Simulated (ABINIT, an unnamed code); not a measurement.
# K2Te (Fm-3m): Bethe-Salpeter spectra with ABINIT, part 2 of 3

Aim: the absorption spectrum of K2Te (Fm-3m) with electron-hole interaction, and what each part of the kernel does.

ABINIT 10.8.3 and the unnamed code; LDA and many-body steps on it, plane waves. Known limits of the many-body steps: not at the basis limit; exchange with frozen shells missing; no spin-orbit coupling; coarse k mesh; bindings not settled in the k mesh.

So far. Step 5 (Excitons): The lowest state lies at 2.878 eV, 0.670 eV under the direct gap. Step 6 (Triplet (no exchange term)): The lowest triplet lies at 2.802 eV; without spin-orbit coupling triplets are dark, so no spectrum is read.

The database entry behind the starting cell differs from later determinations by our own check (0.1 to 0.3 % short, probably kX units), so it need not match the best structure at ambient conditions.

### 7. Beyond Tamm-Dancoff

Level of this step: Bethe-Salpeter equation on LDA with a scissors shift, plane waves, norm-conserving pseudopotentials (ABINIT).

File run.abi:

```
acell 3*1.0 Angstrom
rprim 
  0.000000000000 4.076000000000 4.076000000000
  4.076000000000 0.000000000000 4.076000000000
  4.076000000000 4.076000000000 0.000000000000
ntypat 2
znucl 19 52
natom 3
typat 1 1 2
xred 
  0.250000000000 0.250000000000 0.250000000000
  0.750000000000 0.750000000000 0.750000000000
  0.000000000000 0.000000000000 0.000000000000
pp_dirpath "pseudos"
pseudos "K.upf, Te.upf"
ecut 34
ngkpt 2 2 2
nshiftk 1
shiftk 0 0 0
kptopt 1
chksymbreak 0
istwfk *1
occopt 1
irdwfk 1
optdriver 99
bs_calctype 1
mbpt_sciss 1.529 eV
bs_loband 15
nband 21
bs_exchange_term 1
bs_coulomb_term 11
bs_coupling 1
bs_algorithm 1
bs_freq_mesh 0 8 0.05 eV
zcut 0.15 eV
ecuteps 3.6
ecutwfn 17
inclvkb 2
irdscr 1
indata_prefix "in"
outdata_prefix "out"
tmpdata_prefix "tmp"
```

Launch:

```console
> OMP_NUM_THREADS=1 mpirun -n 4 abinit run.abi > log
```

Numbers of over 12 decimals in the logs are rounded to 6 here.

Output:

```text
.Version 10.8.3 of ABINIT. v10.8.2 released Aug 2026.

 Symmetries : space group Fm -3 m (#225); Bravais cF (face-center cubic)
[... echo of the input left out ...]
== DATASET  1 ==================================================================
-   mpi_nproc: 4, omp_nthreads: 1 (-1 if OMP is not activated)

--- !DatasetInfo
iteration_state: {dtset: 1, }
dimensions: {natom: 3, nkpt: 3, mband: 21, nsppol: 1, nspinor: 1, nspden: 1, mpw: 3119, }
cutoff_energies: {ecut:  17.0, pawecutdg:  -1.0, }
electrons: {nelect:   3.40000000E+01, charge:   0.00000000E+00, occopt:   1.00000000E+00, tsmear:   1.00000000E-02, }

 Exciton: Calculation of dielectric properties by solving the Bethe-Salpeter equation
 in frequency domain and reciprocal space on a transitions basis set.
 Based on a program developed by L. Reining, V. Olevano, F. Sottile,
 S. Albrecht, and G. Onida. Incorporated in ABINIT by M. Giantomassi.

.Using double precision arithmetic ; gwpc =  8

[... cell and pseudopotentials left out ...]
--------------------------------------------------------------------------------

 ==== K-mesh for the wavefunctions ====
 Number of points in the irreducible wedge :     3
[... list of points left out ...]
 Together with 48 symmetry operations and time-reversal symmetry
 yields     8 points in the full Brillouin Zone.

 ==== Q-mesh for the screening function ====
 Number of points in the irreducible wedge :     3
[... list of points left out ...]
 Together with 48 symmetry operations and time-reversal symmetry
 yields     8 points in the full Brillouin Zone.

 vcoul_init : cutoff-mode = AUXILIARY_FUNCTION
 q-points for optical limit:   1
     1)      0.000010    0.000020    0.000030
 setmesh: FFT mesh size selected  =    30x   30x   30
[...]
q = (  1.415541  0.000000  0.000000) [r.l.u.]
 q = (  0.000000  1.415541  0.000000) [r.l.u.]
 q = (  0.000000  0.000000  1.415541) [r.l.u.]
 q = (  0.000000  1.225895  1.225895) [r.l.u.]
 q = (  1.225895  0.000000  1.225895) [r.l.u.]
 q = (  1.225895  1.225895  0.000000) [r.l.u.]
 Number of electrons calculated from density =   33.8849; Expected =   34.0000
 average of density, n =  0.037075
 r_s =    1.8604
 omega_plasma =   18.5735 [eV]

. Writing resonant excitonic Hamiltonian on file out_BSR; file size=   0.00 [Gb].
. Writing coupling excitonic Hamiltonian on file out_BSC; file size=   0.00 [Gb].
. Direct diagonalization of the full excitonic Hamiltonian, Matrix size= 192
. Using LAPACK sequential version to solve FHv = ev with H positive definite.
 First excitonic eigenvalue:    2.89 [eV].
 Last  excitonic eigenvalue:    8.57 [eV].

 GW  direct gap       3.55  0.00 [eV]
 EXC direct gap       2.89  0.00 [eV]
 EXC binding energy   0.66  0.00 [eV]

 Excitonic eigenvalues up to the GW energy gap [eV]
 97 (  2.89  0.00)
 98 (  2.89  0.00)
 99 (  2.89  0.00)

 Macroscopic dielectric function:
 omega [eV] <KS_RPA_nlf>  <GW_RPA_nlf>  <BSE>
   0.0000   5.3966   0.0000   3.8747   0.0000   4.2786   0.0000
   0.0500   5.3982   0.0097   3.8751   0.0022   4.2793   0.0041
   0.1000   5.4030   0.0194   3.8762   0.0044   4.2813   0.0083
[...]
0.4000   5.5010   0.0824   3.8985   0.0181   4.3231   0.0343
   0.4500   5.5298   0.0944   3.9049   0.0205   4.3352   0.0389

 Writing KS-RPA macroscopic dielectric function without local fields to file: out_RPA_NLF_MDF
 Writing GW-RPA macroscopic dielectric function without local fields to file: out_GW_NLF_MDF
 Writing EXC Macroscopic dielectric function to file: out_EXC_MDF

== END DATASET(S) ==============================================================
================================================================================

 -outvars: echo values of variables after computation  --------
           etotal      0.0000000000E+00
            nband          21
             nkpt           3
          spgroup         225
 [... the other variables as echoed above ...]

 Calculation completed.
```

This step gave:

```
direct gap of the transition levels              : 3.549 eV
transitions in the window                        : 96
lowest state                                     : 2.89 eV
binding of the lowest state below the direct gap : 0.6585 eV
Coulomb term of one mesh cell                    : 0.7712 eV
```

The binding is 0.85 times the screened Coulomb term of one mesh cell (0.77 eV), so it is not shown settled.

The lowest state lies at 2.890 eV, 0.659 eV under the direct gap.

The ε₂ has structure finer than the step of the table below, so its rows give means over 0.25 eV, whole bins alone (the curve runs from 0 to 7.95 eV). Peaks (eV: height): BSE 2.900: 17.3, 4.800: 8.70, 5.650: 6.47; no electron-hole interaction 3.550: 13.7, 5.300: 15, 6.400: 6.97; Kohn-Sham, no shift 2.000: 13.4, 3.800: 15.2, 4.850: 6.85.

Mean over the three Cartesian directions of q; broadening 0.15 eV; transition window only. Limits: finite bands, cutoff and mesh; exchange with frozen shells missing; no spin-orbit coupling; coarse k mesh; exciton not shown settled in the k mesh. ε₂ against photon energy; means over each step:

| photon energy (eV) | BSE | no electron-hole interaction | Kohn-Sham, no shift |
| --- | --- | --- | --- |
| 0.25 | 0.0211 | 0.0112 | 0.0499 |
| 0.50 | 0.0438 | 0.0229 | 0.108 |
| 0.75 | 0.0704 | 0.0358 | 0.187 |
| 1.00 | 0.104 | 0.0506 | 0.312 |
| 1.25 | 0.149 | 0.0684 | 0.555 |
| 1.50 | 0.216 | 0.0909 | 1.18 |
| 1.75 | 0.326 | 0.121 | 3.75 |
| 2.00 | 0.531 | 0.163 | 11.1 |
| 2.25 | 1.00 | 0.228 | 4.90 |
| 2.50 | 2.56 | 0.338 | 1.79 |
| 2.75 | 10.2 | 0.553 | 1.84 |
| 3.00 | 11.4 | 1.09 | 3.50 |
| 3.25 | 3.05 | 3.21 | 2.48 |
| 3.50 | 1.48 | 10.7 | 4.22 |
| 3.75 | 1.81 | 5.79 | 12.3 |
| 4.00 | 2.64 | 1.93 | 9.11 |
| 4.25 | 1.97 | 1.75 | 6.54 |
| 4.50 | 4.39 | 3.43 | 3.57 |
| 4.75 | 7.95 | 2.58 | 5.03 |
| 5.00 | 6.56 | 3.73 | 4.47 |
| 5.25 | 4.47 | 11.6 | 1.44 |
| 5.50 | 4.18 | 9.62 | 1.13 |
| 5.75 | 5.11 | 7.06 | 0.885 |
| 6.00 | 1.89 | 3.66 | 0.455 |
| 6.25 | 0.861 | 4.67 | 0.571 |
| 6.50 | 0.935 | 4.97 | 0.819 |
| 6.75 | 0.798 | 1.60 | 0.315 |
| 7.00 | 0.414 | 1.11 | 0.161 |
| 7.25 | 0.528 | 0.970 | 0.111 |
| 7.50 | 0.726 | 0.479 | 0.0857 |
| 7.75 | 0.272 | 0.530 | 0.0695 |

### 8. RPA with local fields (no direct term)

run.abi, as its differences from that of step 7:

```diff
@@ -28,8 +28,8 @@
 bs_loband 15
-nband 21
+nband 26
 bs_exchange_term 1
-bs_coulomb_term 11
-bs_coupling 1
-bs_algorithm 1
-bs_freq_mesh 0 8 0.05 eV
+bs_coulomb_term 0
+bs_coupling 0
+bs_algorithm 2
+bs_freq_mesh 0 10 0.1 eV
 zcut 0.15 eV
@@ -39,2 +39,4 @@
 irdscr 1
+bs_haydock_niter 300
+bs_haydock_tol -0.02 0
 indata_prefix "in"
```

Output:

```text
.Version 10.8.3 of ABINIT. v10.8.2 released Aug 2026.

 Symmetries : space group Fm -3 m (#225); Bravais cF (face-center cubic)
[... echo of the input left out ...]
== DATASET  1 ==================================================================
-   mpi_nproc: 4, omp_nthreads: 1 (-1 if OMP is not activated)

--- !DatasetInfo
iteration_state: {dtset: 1, }
dimensions: {natom: 3, nkpt: 3, mband: 26, nsppol: 1, nspinor: 1, nspden: 1, mpw: 3119, }
cutoff_energies: {ecut:  17.0, pawecutdg:  -1.0, }
[...]
0.1000   5.9114   0.0197   4.2927   0.0046   3.5122   0.0511
   0.2000   5.9308   0.0399   4.2973   0.0093   3.5331   0.1289
[...]
0.8000   6.3740   0.2071   4.3928   0.0399   3.2078   0.0479
   0.9000   6.5221   0.2532   4.4212   0.0459   3.2451  -0.0002

== END DATASET(S) ==============================================================
================================================================================

 -outvars: echo values of variables after computation  --------
           etotal      0.0000000000E+00
            nband          26
             nkpt           3
          spgroup         225
 [... the other variables as echoed above ...]

 Calculation completed.
```

This step gave:

```yaml
direct_gap_of_the_transition_levels: 3.549 eV
transitions_in_the_window: 216
```

### 9. Dielectric constant by perturbation theory

This step: unnamed code; DFT, LDA, linear response to an electric field, plane waves, PAW.

ε∞ sets how strongly the crystal screens. Perturbation theory gives it with local fields and without a sum over empty bands.

File input.yaml:

```yaml
crystal:
  lattice:
    - [0.0, 4.076, 4.076]
    - [4.076, 0.0, 4.076]
    - [4.076, 4.076, 0.0]
  atoms:
    - { symbol: K, position: [0.25, 0.25, 0.25] }
    - { symbol: K, position: [0.75, 0.75, 0.75] }
    - { symbol: Te, position: [0.0, 0.0, 0.0] }
kpoints:
  mp_grid: { grid: [6, 6, 6] }
hamiltonian:
  xc: lda
scf:
  occupations: { method: fixed }
dielectric: {}
```

Launch:

```console
> dft run input.yaml --threads 4 --pin off --max-ram 5529MiB --backend cpu --events-out ev --progress --plain --runs-dir out
```

Output:

```text
Engine: dft, aarch64-unknown-linux-gnu
Pseudopotentials: kind: paw
Pseudopotential: K, paw, valence charge 9, recommended cutoff 420 eV (normal), K.paw
Pseudopotential: Te, paw, valence charge 16, recommended cutoff 420 eV (normal), Te.paw
Functional definition: SPW92
  exchange = slater_x
  correlation = pw_c
Crystal: 3 atoms, lattice volume = 135.436 Å³
[...]
site 1:
         0.96050    0.00000   -0.00000
        -0.00000    0.96050    0.00000
         0.00000    0.00000    0.96050
    site 2:
        -1.92101   -0.00000    0.00000
         0.00000   -1.92101    0.00000
         0.00000   -0.00000   -1.92101
  Z* charge neutrality: 2.499e-3 e pre-enforcement
  solved inside a basis spanned on kpoints, on 6×6×6 k-points, its susceptibility summed on 10×10×10: ε∞ is read to err by 7.9e-3, Z* by 1.8e-2 e (field_mesh: kpoints solves on kpoints); Z* is corrected for what the basis lacks
[key lines of the parts left out:]
SCF converged after 8 iterations
Free energy (F): -9822.786669 eV
Fermi energy:    2.292887 eV
```

It took 36 s on 4 threads; peak memory 0.7 GiB.

The field response gives a mean ε∞ of 3.59, which the model screening below takes as its input.

### 10. Model screening

This step: ABINIT 10.8.3; Bethe-Salpeter equation on LDA with a scissors shift, plane waves, norm-conserving pseudopotentials.

run.abi, as its differences from that of step 8:

```diff
@@ -30,3 +30,3 @@
 bs_exchange_term 1
-bs_coulomb_term 0
+bs_coulomb_term 21
 bs_coupling 0
@@ -38,3 +38,4 @@
 inclvkb 2
-irdscr 1
+mdf_epsinf 3.59
+irdden 1
 bs_haydock_niter 300
```

Launch:

```console
> OMP_NUM_THREADS=1 mpirun -n 4 abinit run.abi > log
```

Output:

```text
.Version 10.8.3 of ABINIT. v10.8.2 released Aug 2026.

 Symmetries : space group Fm -3 m (#225); Bravais cF (face-center cubic)
[... echo of the input left out ...]
== DATASET  1 ==================================================================
-   mpi_nproc: 4, omp_nthreads: 1 (-1 if OMP is not activated)

--- !DatasetInfo
iteration_state: {dtset: 1, }
dimensions: {natom: 3, nkpt: 3, mband: 26, nsppol: 1, nspinor: 1, nspden: 1, mpw: 3119, }
cutoff_energies: {ecut:  17.0, pawecutdg:  -1.0, }
[...]
0.1000   5.9114   0.0197   4.2927   0.0046   5.0298   0.0103
   0.2000   5.9308   0.0399   4.2973   0.0093   5.0400   0.0208
[...]
0.8000   6.3740   0.2071   4.3928   0.0399   5.2610   0.0965
   0.9000   6.5221   0.2532   4.4212   0.0459   5.3298   0.1135

== END DATASET(S) ==============================================================
================================================================================

 -outvars: echo values of variables after computation  --------
           etotal      0.0000000000E+00
            nband          26
             nkpt           3
          spgroup         225
 [... the other variables as echoed above ...]

 Calculation completed.
```

This step gave:

```
direct gap of the transition levels : 3.549 eV
transitions in the window           : 216
Coulomb term of one mesh cell       : 1.109 eV
```

### 11. Empty states on the mesh, 4×4×4 mesh, 32 bands

This step: DFT, LDA, plane waves, norm-conserving pseudopotentials.

File run.abi:

```
acell 3*1.0 Angstrom
rprim 
  0.000000000000 4.076000000000 4.076000000000
  4.076000000000 0.000000000000 4.076000000000
  4.076000000000 4.076000000000 0.000000000000
ntypat 2
znucl 19 52
natom 3
typat 1 1 2
xred 
  0.250000000000 0.250000000000 0.250000000000
  0.750000000000 0.750000000000 0.750000000000
  0.000000000000 0.000000000000 0.000000000000
pp_dirpath "pseudos"
pseudos "K.upf, Te.upf"
ecut 34
ngkpt 4 4 4
nshiftk 1
shiftk 0.11 0.21 0.31
kptopt 3
chksymbreak 0
iscf -2
irdden 1
istwfk *1
nband 32
nbdbuf 4
tolwfr 1e-09
nstep 60
prtvol 0
indata_prefix "in"
outdata_prefix "out"
tmpdata_prefix "tmp"
```

Output:

```text
.Version 10.8.3 of ABINIT. v10.8.2 released Aug 2026.

 Symmetries : space group Fm -3 m (#225); Bravais cF (face-center cubic)
[... echo of the input left out ...]
== DATASET  1 ==================================================================
-   mpi_nproc: 4, omp_nthreads: 1 (-1 if OMP is not activated)

--- !DatasetInfo
iteration_state: {dtset: 1, }
dimensions: {natom: 3, nkpt: 64, mband: 32, nsppol: 1, nspinor: 1, nspden: 1, mpw: 8675, }
cutoff_energies: {ecut:  34.0, pawecutdg:  -1.0, }
[...]
0.02887    0.10681    0.20838    0.20981    0.26199    0.26566    0.26643    0.27959
   0.28257    0.28441    0.35439    0.35557    0.35628    0.39593    0.39714    0.40213
 prteigrs : prtvol=0 or 1, do not print more k-points.

== END DATASET(S) ==============================================================
================================================================================

 -outvars: echo values of variables after computation  --------
            nband          32
             nkpt          64
          spgroup         225
 [... the other variables as echoed above ...]

 Calculation completed.
```

This step gave:

```
gap                                                           : 2.065 eV
k of the valence top                                          : -0.4725, 0.0525, 0.0775
k of the conduction bottom                                    : 0.0275, 0.0525, 0.0775
least direct gap                                              : 2.121 eV
k points computed                                             : 64
lowest point of the top converged band, above the valence top : 8.409 eV
```

On this mesh the gap is 2.065 eV.

### 12. Denser, shifted k mesh (4×4×4)

This step: Bethe-Salpeter equation on LDA with a scissors shift, plane waves, norm-conserving pseudopotentials.

run.abi, as its differences from that of step 11:

```diff
@@ -21,10 +21,23 @@
 chksymbreak 0
-iscf -2
+istwfk *1
+occopt 1
+irdwfk 1
+optdriver 99
+bs_calctype 1
+mbpt_sciss 1.529 eV
+bs_loband 15
+nband 26
+bs_exchange_term 1
+bs_coulomb_term 21
+bs_coupling 0
+bs_algorithm 2
+bs_freq_mesh 0 10 0.1 eV
+zcut 0.15 eV
+ecuteps 3
+ecutwfn 17
+inclvkb 2
+mdf_epsinf 3.59
 irdden 1
-istwfk *1
-nband 32
-nbdbuf 4
-tolwfr 1e-09
-nstep 60
-prtvol 0
+bs_haydock_niter 300
+bs_haydock_tol -0.02 0
 indata_prefix "in"
```

Output:

```text
.Version 10.8.3 of ABINIT. v10.8.2 released Aug 2026.

 Symmetries : space group Fm -3 m (#225); Bravais cF (face-center cubic)
[... echo of the input left out ...]
== DATASET  1 ==================================================================
-   mpi_nproc: 4, omp_nthreads: 1 (-1 if OMP is not activated)

--- !DatasetInfo
iteration_state: {dtset: 1, }
dimensions: {natom: 3, nkpt: 64, mband: 26, nsppol: 1, nspinor: 1, nspden: 1, mpw: 3075, }
cutoff_energies: {ecut:  17.0, pawecutdg:  -1.0, }
[...]
0.1000   3.7951   0.0055   3.0499   0.0019   3.3539   0.0032
   0.2000   3.8006   0.0112   3.0518   0.0038   3.3571   0.0064
[...]
0.8000   3.9181   0.0507   3.0905   0.0159   3.4237   0.0278
   0.9000   3.9543   0.0593   3.1018   0.0181   3.4434   0.0320

== END DATASET(S) ==============================================================
================================================================================

 -outvars: echo values of variables after computation  --------
           etotal      0.0000000000E+00
            nband          26
             nkpt          64
          spgroup         225
 [... the other variables as echoed above ...]

 Calculation completed.
```

Numbers from this step:

```yaml
direct_gap_of_the_transition_levels: 3.649 eV
transitions_in_the_window: 1728
coulomb_term_of_one_mesh_cell: 0.5543 eV
```

Mean over the three Cartesian directions of q; broadening 0.15 eV; transition window only. Limits: finite bands, cutoff and mesh; exchange with frozen shells missing; no spin-orbit coupling; exciton not shown settled in the k mesh. The ε₂ by photon energy; read off at these points:

| photon energy (eV) | BSE | no electron-hole interaction | Kohn-Sham, no shift |
| --- | --- | --- | --- |
| 0.00 | 0 | 0 | 0 |
| 0.30 | 0.00973 | 0.00567 | 0.0169 |
| 0.50 | 0.0165 | 0.00963 | 0.0290 |
| 0.80 | 0.0277 | 0.0159 | 0.0505 |
| 1.10 | 0.0412 | 0.0228 | 0.0799 |
| 1.40 | 0.0584 | 0.0309 | 0.128 |
| 1.60 | 0.0733 | 0.0372 | 0.188 |
| 1.90 | 0.105 | 0.0487 | 0.475 |
| 2.20 | 0.159 | 0.0639 | 1.17 |
| 2.40 | 0.224 | 0.0774 | 0.723 |
| 2.70 | 0.468 | 0.107 | 1.60 |
| 3.00 | 1.89 | 0.161 | 2.95 |
| 3.10 | 2.68 | 0.192 | 3.28 |
| 3.20 | 2.20 | 0.236 | 3.60 |
| 3.50 | 1.90 | 0.682 | 3.62 |
| 3.80 | 4.10 | 0.935 | 5.06 |
| 3.90 | 4.26 | 0.747 | 4.75 |
| 4.10 | 3.44 | 0.970 | 4.05 |
| 4.30 | 2.90 | 1.93 | 5.21 |
| 4.60 | 3.39 | 3.19 | 5.46 |
| 4.70 | 3.80 | 3.52 | 4.94 |
| 4.90 | 3.35 | 3.83 | 5.37 |
| 5.10 | 4.20 | 3.82 | 5.17 |
| 5.30 | 5.29 | 4.99 | 4.58 |
| 5.40 | 5.18 | 4.92 | 4.36 |
| 5.70 | 4.10 | 4.24 | 2.82 |
| 5.90 | 3.37 | 5.92 | 2.20 |
| 6.20 | 3.01 | 5.03 | 2.24 |
| 6.50 | 2.80 | 5.45 | 2.57 |
| 6.80 | 1.87 | 4.68 | 2.14 |
| 7.00 | 2.20 | 4.14 | 2.24 |
| 7.30 | 2.86 | 2.51 | 1.97 |
| 7.40 | 2.87 | 2.26 | 1.72 |
| 7.60 | 2.79 | 2.16 | 1.82 |
| 7.80 | 2.78 | 2.39 | 1.95 |
| 8.10 | 2.63 | 2.49 | 0.853 |
| 8.40 | 2.53 | 2.12 | 0.306 |
| 8.60 | 2.82 | 2.30 | 0.204 |
| 8.90 | 1.71 | 1.78 | 0.123 |
| 9.20 | 0.633 | 1.92 | 0.0875 |
| 9.50 | 0.285 | 1.34 | 0.0673 |
| 9.70 | 0.195 | 0.653 | 0.0578 |
| 10.00 | 0.122 | 0.263 | 0.0473 |

### 13. Empty states on the mesh, 4×4×4 mesh, 32 bands

This step: DFT, LDA, plane waves, norm-conserving pseudopotentials.

run.abi, as its differences from that of step 12:

```diff
@@ -21,23 +21,10 @@
 chksymbreak 0
+iscf -2
+irdden 1
 istwfk *1
-occopt 1
-irdwfk 1
-optdriver 99
-bs_calctype 1
-mbpt_sciss 1.529 eV
-bs_loband 15
-nband 26
-bs_exchange_term 1
-bs_coulomb_term 21
-bs_coupling 0
-bs_algorithm 2
-bs_freq_mesh 0 10 0.1 eV
-zcut 0.15 eV
-ecuteps 3
-ecutwfn 17
-inclvkb 2
-mdf_epsinf 3.59
-irdden 1
-bs_haydock_niter 300
-bs_haydock_tol -0.02 0
+nband 32
+nbdbuf 4
+tolwfr 1e-09
+nstep 60
+prtvol 0
 indata_prefix "in"
```

Output:

```text
.Version 10.8.3 of ABINIT. v10.8.2 released Aug 2026.

 Symmetries : space group Fm -3 m (#225); Bravais cF (face-center cubic)
[... echo of the input left out ...]
== DATASET  1 ==================================================================
-   mpi_nproc: 4, omp_nthreads: 1 (-1 if OMP is not activated)

--- !DatasetInfo
iteration_state: {dtset: 1, }
dimensions: {natom: 3, nkpt: 64, mband: 32, nsppol: 1, nspinor: 1, nspden: 1, mpw: 8675, }
cutoff_energies: {ecut:  34.0, pawecutdg:  -1.0, }
[...]
0.02887    0.10681    0.20838    0.20981    0.26199    0.26566    0.26643    0.27959
   0.28257    0.28441    0.35439    0.35557    0.35628    0.39593    0.39714    0.40213
 prteigrs : prtvol=0 or 1, do not print more k-points.

== END DATASET(S) ==============================================================
================================================================================

 -outvars: echo values of variables after computation  --------
            nband          32
             nkpt          64
          spgroup         225
 [... the other variables as echoed above ...]

 Calculation completed.
```

Numbers from this step:

* gap: 2.065 eV
* k of the valence top: -0.4725, 0.0525, 0.0775
* k of the conduction bottom: 0.0275, 0.0525, 0.0775
* least direct gap: 2.121 eV
* k points computed: 64
* lowest point of the top converged band, above the valence top: 8.409 eV

On this mesh the gap is 2.065 eV.

(Part 2 of 3 ends here.)

[Paths, hosts, dates, memory and timing lines, banners, echoed tables and standing remarks are left out of the program output.]

[Logs are printed without paths, hosts, clocks, repeated set-up lines and the standing remarks that a program may print on its own settings, such as how far it seeks lower states.]

[Runs of the session that timed out or met a known fault of the program may be left out.]

[Hosts, paths, dates, database ids (printed as entryN), source tags and the programs' standing remarks are cut or masked in the printed files.]

[G0W0 gaps are taken among the corrected bands and points alone; a level outside them can change the order at an edge.]

[Where the unnamed code stands beside ABINIT at settings called matched, ABINIT's density can come from a denser mesh and the files from another edition; pairs whose starting gaps differed by over 0.03 eV were left out, so agreement reads better than it is.]
